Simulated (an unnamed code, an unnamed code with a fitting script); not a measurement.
Planning a run of the unnamed code on YOF (P4/nmm). The input:

```yaml
crystal:
  lattice:
    - [3.7707340512, 0.0, 0.0]
    - [0.0, 3.7707340512, 0.0]
    - [0.0, 0.0, 5.3553202773]
  atoms:
    - { symbol: "Y", position: [0.5, 0.0, 0.7131677345] }
    - { symbol: "Y", position: [0.0, 0.5, 0.2868322655] }
    - { symbol: O, position: [0.0, 0.0, 0.5] }
    - { symbol: O, position: [0.5, 0.5, 0.5] }
    - { symbol: F, position: [0.5, 0.5, 0.0] }
    - { symbol: F, position: [0.0, 0.0, 0.0] }
kpoints:
  mp_grid: { grid: [3, 3, 2] }
hamiltonian:
  xc: lda
  pseudopotentials: { kind: paw, source: dft, frozen_core: stored }
scf:
  occupations: { method: fixed }
  lower_state_search: "off"
  convergence: { dr2_threshold: 1.0e-09 }
output:
  embedding: [{ level: hf }]
basis:
  ecutwfc: 1000
```

```sh
dft run input.yaml --threads 8 --pin off --max-ram 18432MiB --backend cpu --events-out ev --progress --plain --runs-dir out
```

Question: How long will it take on 8 threads of Arm Neoverse V1, shared host, and how much memory?

It took 30 s; on shared hardware allow 15 s to 61 s. Peak host memory was 0.71 GiB.

[Paths, hosts, dates, memory and timing lines, banners, echoed tables and standing remarks are left out of the program output.]

[Logs are printed without paths, hosts, clocks, repeated set-up lines and the standing remarks that a program may print on its own settings, such as how far it seeks lower states.]

[Runs of the session that timed out or met a known fault of the program may be left out.]

[Hosts, paths, dates, database ids (printed as entryN), source tags and the programs' standing remarks are cut or masked in the printed files.]
